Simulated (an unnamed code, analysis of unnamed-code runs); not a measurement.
# A hop of H in BaLiF3 (Pm-3m), charge +1, part 2 of 2

Wanted: path and barrier of a jump of H in BaLiF3 (Pm-3m) at charge +1. The case: H turning about F, in a cell of 135 host atoms with 1 H put in.

unnamed code; plane-wave PAW DFT, PBEsol; nudged elastic band between two relaxed defect structures at fixed charge in a uniform background.

So far. Step 2 (Relaxation of the start point, charge +1): Among the atoms that came to bonding distance: F74–H136 1.14 Å (from 1.83). Step 3 (Relaxation of the end point, charge +1): Among the atoms that came to bonding distance: F85–H136 1.14 Å (from 1.83).

## (4) Nudged elastic band, charge +1

3 movable images are laid between the ends on a pair-potential path, which keeps atoms from colliding in the first guess. Each image feels the true force across the path and a spring force along it. The highest image is set to climb to the top of the path.

This step: plane-wave PAW DFT, PBEsol; nudged elastic band between two relaxed defect structures at fixed charge in a uniform background.

qp1_c135k1s.neb/input.yaml

```yaml
crystal:
  lattice:
    - [11.87583021, 0.0, 0.0]
    - [0.0, 11.87583021, 0.0]
    - [0.0, 0.0, 11.87583021]
  atoms:
    - { symbol: Ba, position: [0.00126456, -0.00026703, 0.00070435] }
    - { symbol: Li, position: [0.1660824, 0.16577578, 0.16552319] }
    - { symbol: F, position: [3.45e-05, 0.16651063, 0.16684294] }
    - { symbol: F, position: [0.16740292, 0.16651042, -0.0005255] }
    - { symbol: F, position: [0.16684093, -0.00026848, 0.16628253] }
    - { symbol: Ba, position: [5.99e-06, -0.00026886, 0.33290489] }
    - { symbol: Li, position: [0.16591917, 0.16595432, 0.49893158] }
    - { symbol: F, position: [-0.00057257, 0.16744053, 0.49976791] }
    - { symbol: F, position: [0.16639907, 0.16659816, 0.33260437] }
    - { symbol: F, position: [0.16608467, -0.00026783, 0.49946891] }
    - { symbol: Ba, position: [0.00128449, -0.00026577, 0.66654609] }
    - { symbol: Li, position: [0.16709233, 0.16593402, 0.83361706] }
    - { symbol: F, position: [0.00147561, 0.16679391, 0.83346299] }
    - { symbol: F, position: [0.16754409, 0.16685882, 0.6660702] }
    - { symbol: F, position: [0.16788162, -0.00026742, 0.83256723] }
    - { symbol: Ba, position: [0.00076877, 0.33337581, 0.00021147] }
    - { symbol: Li, position: [0.16671395, 0.49973355, 0.16615437] }
    - { symbol: F, position: [-0.0011684, 0.49973173, 0.16879294] }
    - { symbol: F, position: [0.16935025, 0.49973128, -0.00173248] }
    - { symbol: F, position: [0.16613654, 0.33310404, 0.16557804] }
    - { symbol: Ba, position: [-0.00083588, 0.33274591, 0.33297785] }
    - { symbol: Li, position: [0.16533006, 0.49973154, 0.49870396] }
    - { symbol: F, position: [-0.0006053, 0.49973009, 0.49805577] }
    - { symbol: F, position: [0.16666115, 0.49973304, 0.33250688] }
    - { symbol: F, position: [0.16602427, 0.33262219, 0.49920196] }
    - { symbol: Ba, position: [0.00220727, 0.33322966, 0.66706485] }
    - { symbol: Li, position: [0.16786313, 0.4997316, 0.83147673] }
    - { symbol: F, position: [0.00060338, 0.49973346, 0.83363017] }
    - { symbol: F, position: [0.16468777, 0.4997344, 0.66550506] }
    - { symbol: F, position: [0.1683776, 0.33351156, 0.83229221] }
    - { symbol: Ba, position: [0.00077008, 0.6660883, 0.00021232] }
    - { symbol: Li, position: [0.16608342, 0.83368481, 0.16552403] }
    - { symbol: F, position: [3.493e-05, 0.83295352, 0.16684223] }
    - { symbol: F, position: [0.16740311, 0.83295471, -0.00052509] }
    - { symbol: F, position: [0.16613422, 0.66635852, 0.16557607] }
    - { symbol: Ba, position: [-0.0008335, 0.66671827, 0.33298143] }
    - { symbol: Li, position: [0.1659225, 0.83350845, 0.49893116] }
    - { symbol: F, position: [-0.00057189, 0.83202426, 0.49977027] }
    - { symbol: F, position: [0.16639902, 0.83286363, 0.33260526] }
    - { symbol: F, position: [0.16602422, 0.66684006, 0.49920202] }
    - { symbol: Ba, position: [0.00221073, 0.66623723, 0.667064] }
    - { symbol: Li, position: [0.1670924, 0.83353118, 0.83362] }
    - { symbol: F, position: [0.00147525, 0.83267045, 0.83346275] }
    - { symbol: F, position: [0.16754716, 0.83260292, 0.66607144] }
    - { symbol: F, position: [0.16837821, 0.66595324, 0.83229662] }
    - { symbol: Ba, position: [0.33346319, -0.00026842, -0.00055324] }
    - { symbol: Li, position: [0.49949214, 0.16595516, 0.16535942] }
    - { symbol: F, position: [0.33316324, 0.16659906, 0.16583933] }
    - { symbol: F, position: [0.50032698, 0.16744734, -0.00113372] }
    - { symbol: F, position: [0.50002306, -0.0002679, 0.16552017] }
    - { symbol: Ba, position: [0.33337742, -0.00027099, 0.33281736] }
    - { symbol: Li, position: [0.49957311, 0.16706011, 0.49901187] }
    - { symbol: F, position: [0.3333548, 0.16626572, 0.49933609] }
    - { symbol: F, position: [0.49989674, 0.16626406, 0.33279457] }
    - { symbol: F, position: [0.50032704, -0.00027004, 0.49976538] }
    - { symbol: Ba, position: [0.33365648, -0.00026955, 0.66588603] }
    - { symbol: Li, position: [0.4992974, 0.16561438, 0.83371447] }
    - { symbol: F, position: [0.33405811, 0.16718387, 0.83220637] }
    - { symbol: F, position: [0.50126382, 0.16654104, 0.66604159] }
    - { symbol: F, position: [0.49971579, -0.00026853, 0.83249728] }
    - { symbol: Ba, position: [0.33353623, 0.3327461, -0.00139356] }
    - { symbol: Li, position: [0.49925877, 0.49973129, 0.1647726] }
    - { symbol: F, position: [0.33306109, 0.49973356, 0.16609401] }
    - { symbol: F, position: [0.49860587, 0.49972893, -0.00116322] }
    - { symbol: F, position: [0.49976079, 0.33262231, 0.16546804] }
    - { symbol: Ba, position: [0.32973772, 0.33014152, 0.32917769] }
    - { symbol: Li, position: [0.47817634, 0.4997293, 0.47762745] }
    - { symbol: F, position: [0.32925656, 0.49972814, 0.50098108] }
    - { symbol: F, position: [0.50151139, 0.49973046, 0.32870026] }
    - { symbol: F, position: [0.49779819, 0.3368222, 0.49723986] }
    - { symbol: Ba, position: [0.33107445, 0.32909624, 0.66518843] }
    - { symbol: Li, position: [0.50401211, 0.49973109, 0.83839403] }
    - { symbol: F, position: [0.33882703, 0.4997281, 0.8227863] }
    - { symbol: F, position: [0.51893193, 0.4997469, 0.65416171] }
    - { symbol: F, position: [0.50260732, 0.33430573, 0.82902214] }
    - { symbol: Ba, position: [0.33354039, 0.66671866, -0.0013914] }
    - { symbol: Li, position: [0.49949179, 0.83350756, 0.16536235] }
    - { symbol: F, position: [0.33316416, 0.83286238, 0.1658398] }
    - { symbol: F, position: [0.50032855, 0.83201938, -0.00113313] }
    - { symbol: F, position: [0.49976313, 0.66683992, 0.16546483] }
    - { symbol: Ba, position: [0.32974401, 0.66931655, 0.32918363] }
    - { symbol: Li, position: [0.49957027, 0.83239385, 0.49900951] }
    - { symbol: F, position: [0.33335314, 0.8332, 0.49933313] }
    - { symbol: F, position: [0.4998917, 0.83319927, 0.3327934] }
    - { symbol: F, position: [0.49778462, 0.66263888, 0.49722806] }
    - { symbol: Ba, position: [0.33107025, 0.67036239, 0.66519954] }
    - { symbol: Li, position: [0.49929753, 0.83385158, 0.83371648] }
    - { symbol: F, position: [0.33405826, 0.83228264, 0.83220797] }
    - { symbol: F, position: [0.50125922, 0.83291235, 0.66604087] }
    - { symbol: F, position: [0.50261587, 0.66515903, 0.8290318] }
    - { symbol: Ba, position: [0.66710586, -0.00026591, 0.00072622] }
    - { symbol: Li, position: [0.83417567, 0.16593316, 0.16653315] }
    - { symbol: F, position: [0.66662951, 0.16685558, 0.16698562] }
    - { symbol: F, position: [0.83402154, 0.16679284, 0.00091584] }
    - { symbol: F, position: [0.83313285, -0.00026805, 0.16732106] }
    - { symbol: Ba, position: [0.66644633, -0.00026969, 0.33309426] }
    - { symbol: Li, position: [0.83427481, 0.16561308, 0.49873662] }
    - { symbol: F, position: [0.66660262, 0.16654262, 0.50070571] }
    - { symbol: F, position: [0.8327656, 0.16718322, 0.33349762] }
    - { symbol: F, position: [0.83305186, -0.00026843, 0.49915525] }
    - { symbol: Ba, position: [0.66628936, -0.00026717, 0.66572985] }
    - { symbol: Li, position: [0.83729129, 0.16337312, 0.83673297] }
    - { symbol: F, position: [0.66806169, 0.1637562, 0.83441657] }
    - { symbol: F, position: [0.83497994, 0.16375213, 0.66750341] }
    - { symbol: F, position: [0.83564279, -0.00026508, 0.83508615] }
    - { symbol: Ba, position: [0.66762428, 0.33322941, 0.00164994] }
    - { symbol: Li, position: [0.83203848, 0.49973104, 0.16730623] }
    - { symbol: F, position: [0.66606172, 0.49973317, 0.16413483] }
    - { symbol: F, position: [0.83419776, 0.49973464, 4.9e-05] }
    - { symbol: F, position: [0.83285172, 0.33351023, 0.16781652] }
    - { symbol: Ba, position: [0.66574811, 0.32909735, 0.33051466] }
    - { symbol: Li, position: [0.83894952, 0.499731, 0.50344901] }
    - { symbol: F, position: [0.65474859, 0.49974449, 0.51830091] }
    - { symbol: F, position: [0.82336155, 0.49972752, 0.33826254] }
    - { symbol: F, position: [0.82959356, 0.33430134, 0.50204879] }
    - { symbol: Ba, position: [0.67564563, 0.3184363, 0.67508322] }
    - { symbol: Li, position: [0.83400558, 0.49972878, 0.83345041] }
    - { symbol: F, position: [0.66786619, 0.49972359, 0.83343572] }
    - { symbol: F, position: [0.83396437, 0.49972163, 0.6673056] }
    - { symbol: F, position: [0.83450219, 0.33137308, 0.83394482] }
    - { symbol: Ba, position: [0.66762349, 0.66623732, 0.00165355] }
    - { symbol: Li, position: [0.83417836, 0.8335311, 0.16653326] }
    - { symbol: F, position: [0.66663067, 0.83260654, 0.16699016] }
    - { symbol: F, position: [0.83402117, 0.83266995, 0.00091581] }
    - { symbol: F, position: [0.83285479, 0.66595345, 0.16781877] }
    - { symbol: Ba, position: [0.66575913, 0.67036025, 0.33051098] }
    - { symbol: Li, position: [0.83427644, 0.83385252, 0.49873679] }
    - { symbol: F, position: [0.6666012, 0.83290972, 0.50069978] }
    - { symbol: F, position: [0.83276879, 0.83228249, 0.33349829] }
    - { symbol: F, position: [0.8296011, 0.66516238, 0.5020585] }
    - { symbol: Ba, position: [0.67565601, 0.68103881, 0.67509458] }
    - { symbol: Li, position: [0.83729348, 0.83609821, 0.83673514] }
    - { symbol: F, position: [0.66806642, 0.83571824, 0.83441796] }
    - { symbol: F, position: [0.83497986, 0.8357229, 0.66750752] }
    - { symbol: F, position: [0.83449808, 0.66809081, 0.83393837] }
    - { symbol: H, position: [0.58738029, 0.49975094, 0.58676489] }
total_charge: 1
basis:
  ecutwfc: 420
  xc_grid: 2
hamiltonian:
  xc: pbesol
kpoints:
  mp_grid: { grid: [1, 1, 1], shift: [0.25, 0.25, 0.25] }
scf:
  occupations: { method: fixed }
  max_iter: 150
output:
  forces: true
neb:
  images: 3
  f_tol: 0.04
  climbing: true
  initial_path: idpp
  max_iterations: 45
  order_check: false
  final_atoms:
    - { symbol: Ba, position: [0.00122652, 0.00065161, -0.00023114] }
    - { symbol: Li, position: [0.16606332, 0.16551374, 0.16578416] }
[... 64 atom lines left out ...]
    - { symbol: Li, position: [0.47818573, 0.47769347, 0.49986443] }
[... 1 atom line left out ...]
    - { symbol: F, position: [0.49785355, 0.49738309, 0.33685551] }
    - { symbol: F, position: [0.50130819, 0.32868375, 0.49969085] }
[... 3 atom lines left out ...]
    - { symbol: F, position: [0.49805006, 0.49719236, 0.66267572] }
[... 10 atom lines left out ...]
    - { symbol: F, position: [0.51943539, 0.65391405, 0.49984219] }
[... 26 atom lines left out ...]
    - { symbol: Li, position: [0.83896231, 0.50332243, 0.49973801] }
    - { symbol: F, position: [0.65509289, 0.51782632, 0.49973235] }
[... 2 atom lines left out ...]
    - { symbol: Ba, position: [0.66587905, 0.3304052, 0.67046543] }
[... 9 atom lines left out ...]
    - { symbol: Ba, position: [0.67548849, 0.67497262, 0.31848547] }
[... 3 atom lines left out ...]
    - { symbol: F, position: [0.83373534, 0.66718982, 0.49976735] }
    - { symbol: Ba, position: [0.67557838, 0.67496502, 0.68107504] }
[... 4 atom lines left out ...]
    - { symbol: H, position: [0.58788621, 0.5862725, 0.49979123] }
```

Run with:

```sh
$ dft run input.yaml --threads 32 --pin off --max-ram 84787MiB --backend cuda --events-out ev --progress --plain --runs-dir out --max-vram 78GiB
```

It took 18 s on 1 × NVIDIA GB200 with 32 threads of Arm Neoverse V2, shared host; peak memory 2.8 GiB.

Images along the path:

```
image  path (Å)  energy (eV)    H136: x, y, z (Å)
    0     0.000       0.0000  6.976, 5.935, 6.968
    1     0.480       0.1349  7.046, 6.159, 6.731
    2     0.961       0.4334  7.058, 6.450, 6.451
    3     1.436       0.1386  7.047, 6.728, 6.163
    4     1.912       0.0002  6.982, 6.962, 5.935
```

This step gave:

* free energy: -228879.3846 eV
* barrier forward: 0.4334 eV
* barrier backward: 0.4333 eV
* end less start: 1.58e-4 eV
* hop length: 1.457 Å

Track of the atom that was set to move:

```
image  x (Å)  y (Å)  z (Å)  nearest neighbour  distance (Å)
    0  6.976  5.935  6.968                  F         1.141
    1  7.046  6.159  6.731                  F         1.069
    2  7.058   6.45  6.451                  F         1.005
    3  7.047  6.728  6.163                  F         1.068
    4  6.982  6.962  5.935                  F         1.139
```

The band met its tolerance of 0.04 eV/Å after 7 iterations, with image 2 on top (the start counts as 0). H136, which moves farthest between the ends, has 2 F at 1.14 Å nearest at the start and 1 F at 1.01 Å at the top.

## (5) Single point at the top of the path, PBEsol

A single point at the top of the band gives the levels near the gap and the populations there.

This step: plane-wave PAW DFT, PBEsol; single point of a defect supercell on a structure of the PBEsol path.

qp1_c135k1s.top.probe/input.yaml

```yaml
crystal:
  lattice:
    - [11.87583021, 0.0, 0.0]
    - [0.0, 11.87583021, 0.0]
    - [0.0, 0.0, 11.87583021]
  atoms:
    - { symbol: Ba, position: [0.00119067, 0.00031159, 0.00033995] }
    - { symbol: Li, position: [0.16562352, 0.16512504, 0.16515053] }
[... 64 atom lines left out ...]
    - { symbol: Li, position: [0.47113234, 0.48451541, 0.48454238] }
[... 1 atom line left out ...]
    - { symbol: F, position: [0.49849075, 0.49706084, 0.33267775] }
    - { symbol: F, position: [0.49845699, 0.33264612, 0.49705252] }
[... 3 atom lines left out ...]
    - { symbol: F, position: [0.5144983, 0.50299783, 0.65243339] }
[... 10 atom lines left out ...]
    - { symbol: F, position: [0.51451843, 0.65240341, 0.50306213] }
[... 26 atom lines left out ...]
    - { symbol: Li, position: [0.84249051, 0.50192181, 0.50194945] }
    - { symbol: F, position: [0.66053711, 0.50584153, 0.50590372] }
[... 2 atom lines left out ...]
    - { symbol: Ba, position: [0.66874356, 0.327452, 0.67189921] }
[... 9 atom lines left out ...]
    - { symbol: Ba, position: [0.66873124, 0.67186439, 0.32748928] }
[... 3 atom lines left out ...]
    - { symbol: F, position: [0.8314747, 0.66621206, 0.50175089] }
    - { symbol: Ba, position: [0.67600591, 0.68081408, 0.68083414] }
[... 4 atom lines left out ...]
    - { symbol: H, position: [0.59429012, 0.54310059, 0.54316569] }
total_charge: 1
basis:
  ecutwfc: 420
  xc_grid: 2
hamiltonian:
  xc: pbesol
kpoints:
  mp_grid: { grid: [1, 1, 1], shift: [0.25, 0.25, 0.25] }
scf:
  occupations: { method: fixed }
  max_iter: 150
output:
  forces: true
  eigenvalues: true
  eigenstates: { localisation: true }
  populations: true
  write_density: true
  write_potential: true
  volumetric_format: npy
  elf: true
checkpoint:
  write: "../qp1_c135k1s.top.probe.run"
  compress: false
  write_wavefunctions: false
  write_every: 100000
```

The job ended after 3.1 s (1 × NVIDIA GB200 with 32 threads; peak memory 1.7 GiB).

Numbers from this step:

| Quantity | Value |
| --- | --- |
| free energy | -228879.3846 eV |

States next to the filling edge at the first k-point, on the run's own zero (eigenstates.tsv). The participation number counts the atoms that a state is spread over, of 136; bands count from 0.

```
spin  band  energy (eV)  occupation  participation  largest share on  share
both   453        4.951        2.00           58.3              F100   0.03
both   454        4.998        2.00           62.8                F3   0.04
both   455        5.008        2.00           63.2                F4   0.03
both   456        5.024        2.00           71.6               F29   0.02
both   457        5.040        2.00           77.6               F63   0.02
both   458        5.048        2.00           74.5               F55   0.02
both   459       12.023        0.00           74.6              Ba86   0.02
both   460       12.037        0.00           74.9             Ba111   0.02
both   461       12.570        0.00           73.8             Ba101   0.03
both   462       12.578        0.00           72.1             Ba111   0.03
both   463       12.581        0.00           67.8             Ba106   0.03
```

Under PBEsol at one point at (¼, ¼, ¼), the highest filled state is spread over 75 of 136 atoms, and the lowest empty one, 6.98 eV above it, is spread over 75 of 136 atoms.

Valence electrons by atom (Löwdin), nearest atoms first, with the excess over far atoms of the same element, which can also hold differences between inequivalent host sites (the log counts sites from 0):

| atom | distance from the centre (Å) | electrons | excess |
| --- | --- | --- | --- |
| H136 | 0.29 | 0.615 | - |
| F113 | 0.73 | 7.462 | -0.283 |
| Li67 | 1.80 | 2.287 | -0.019 |
| F85 | 1.87 | 7.695 | -0.051 |
| F74 | 1.87 | 7.695 | -0.051 |
| Ba131 | 2.67 | 8.146 | -0.008 |
| F69 | 2.70 | 7.747 | 0.002 |
| F70 | 2.70 | 7.747 | 0.002 |

The distance between the highest filled and the lowest empty level goes from 6.96 eV at the start to 6.98 eV at the top.

## (6) Outcome

```yaml
barrier_forward: 0.43 eV
barrier_backward: 0.43 eV
end_less_start: 0.00 eV
hop_length: 1.46 Å
band_iterations_as_the_log_counts_them: 7
```

What this shows: The top of the band lies 0.43 eV above the start and 0.43 eV above the end, which are alike in energy and neighbours. For hydrogen, zero-point energy and tunnelling change the rate much, so no rate follows from this barrier alone. At the top H136 stands 1.01 Å from its nearest F, 0.14 Å closer than at the start. The order of the top as a saddle was not checked for all atoms, so a bent path could be lower. No image-charge correction is applied; it largely cancels along a path if the charge stays localised alike. Keep in mind: one k-point off the zone centre stands for the whole zone; spin–orbit coupling, which can matter with heavy atoms, is left out.

[Logs are printed without paths, hosts, clocks, repeated set-up lines and the standing remarks that a program may print on its own settings, such as how far it seeks lower states.]

[Hosts, paths, dates, database ids (printed as entryN), source tags and the programs' standing remarks are cut or masked in the printed files.]
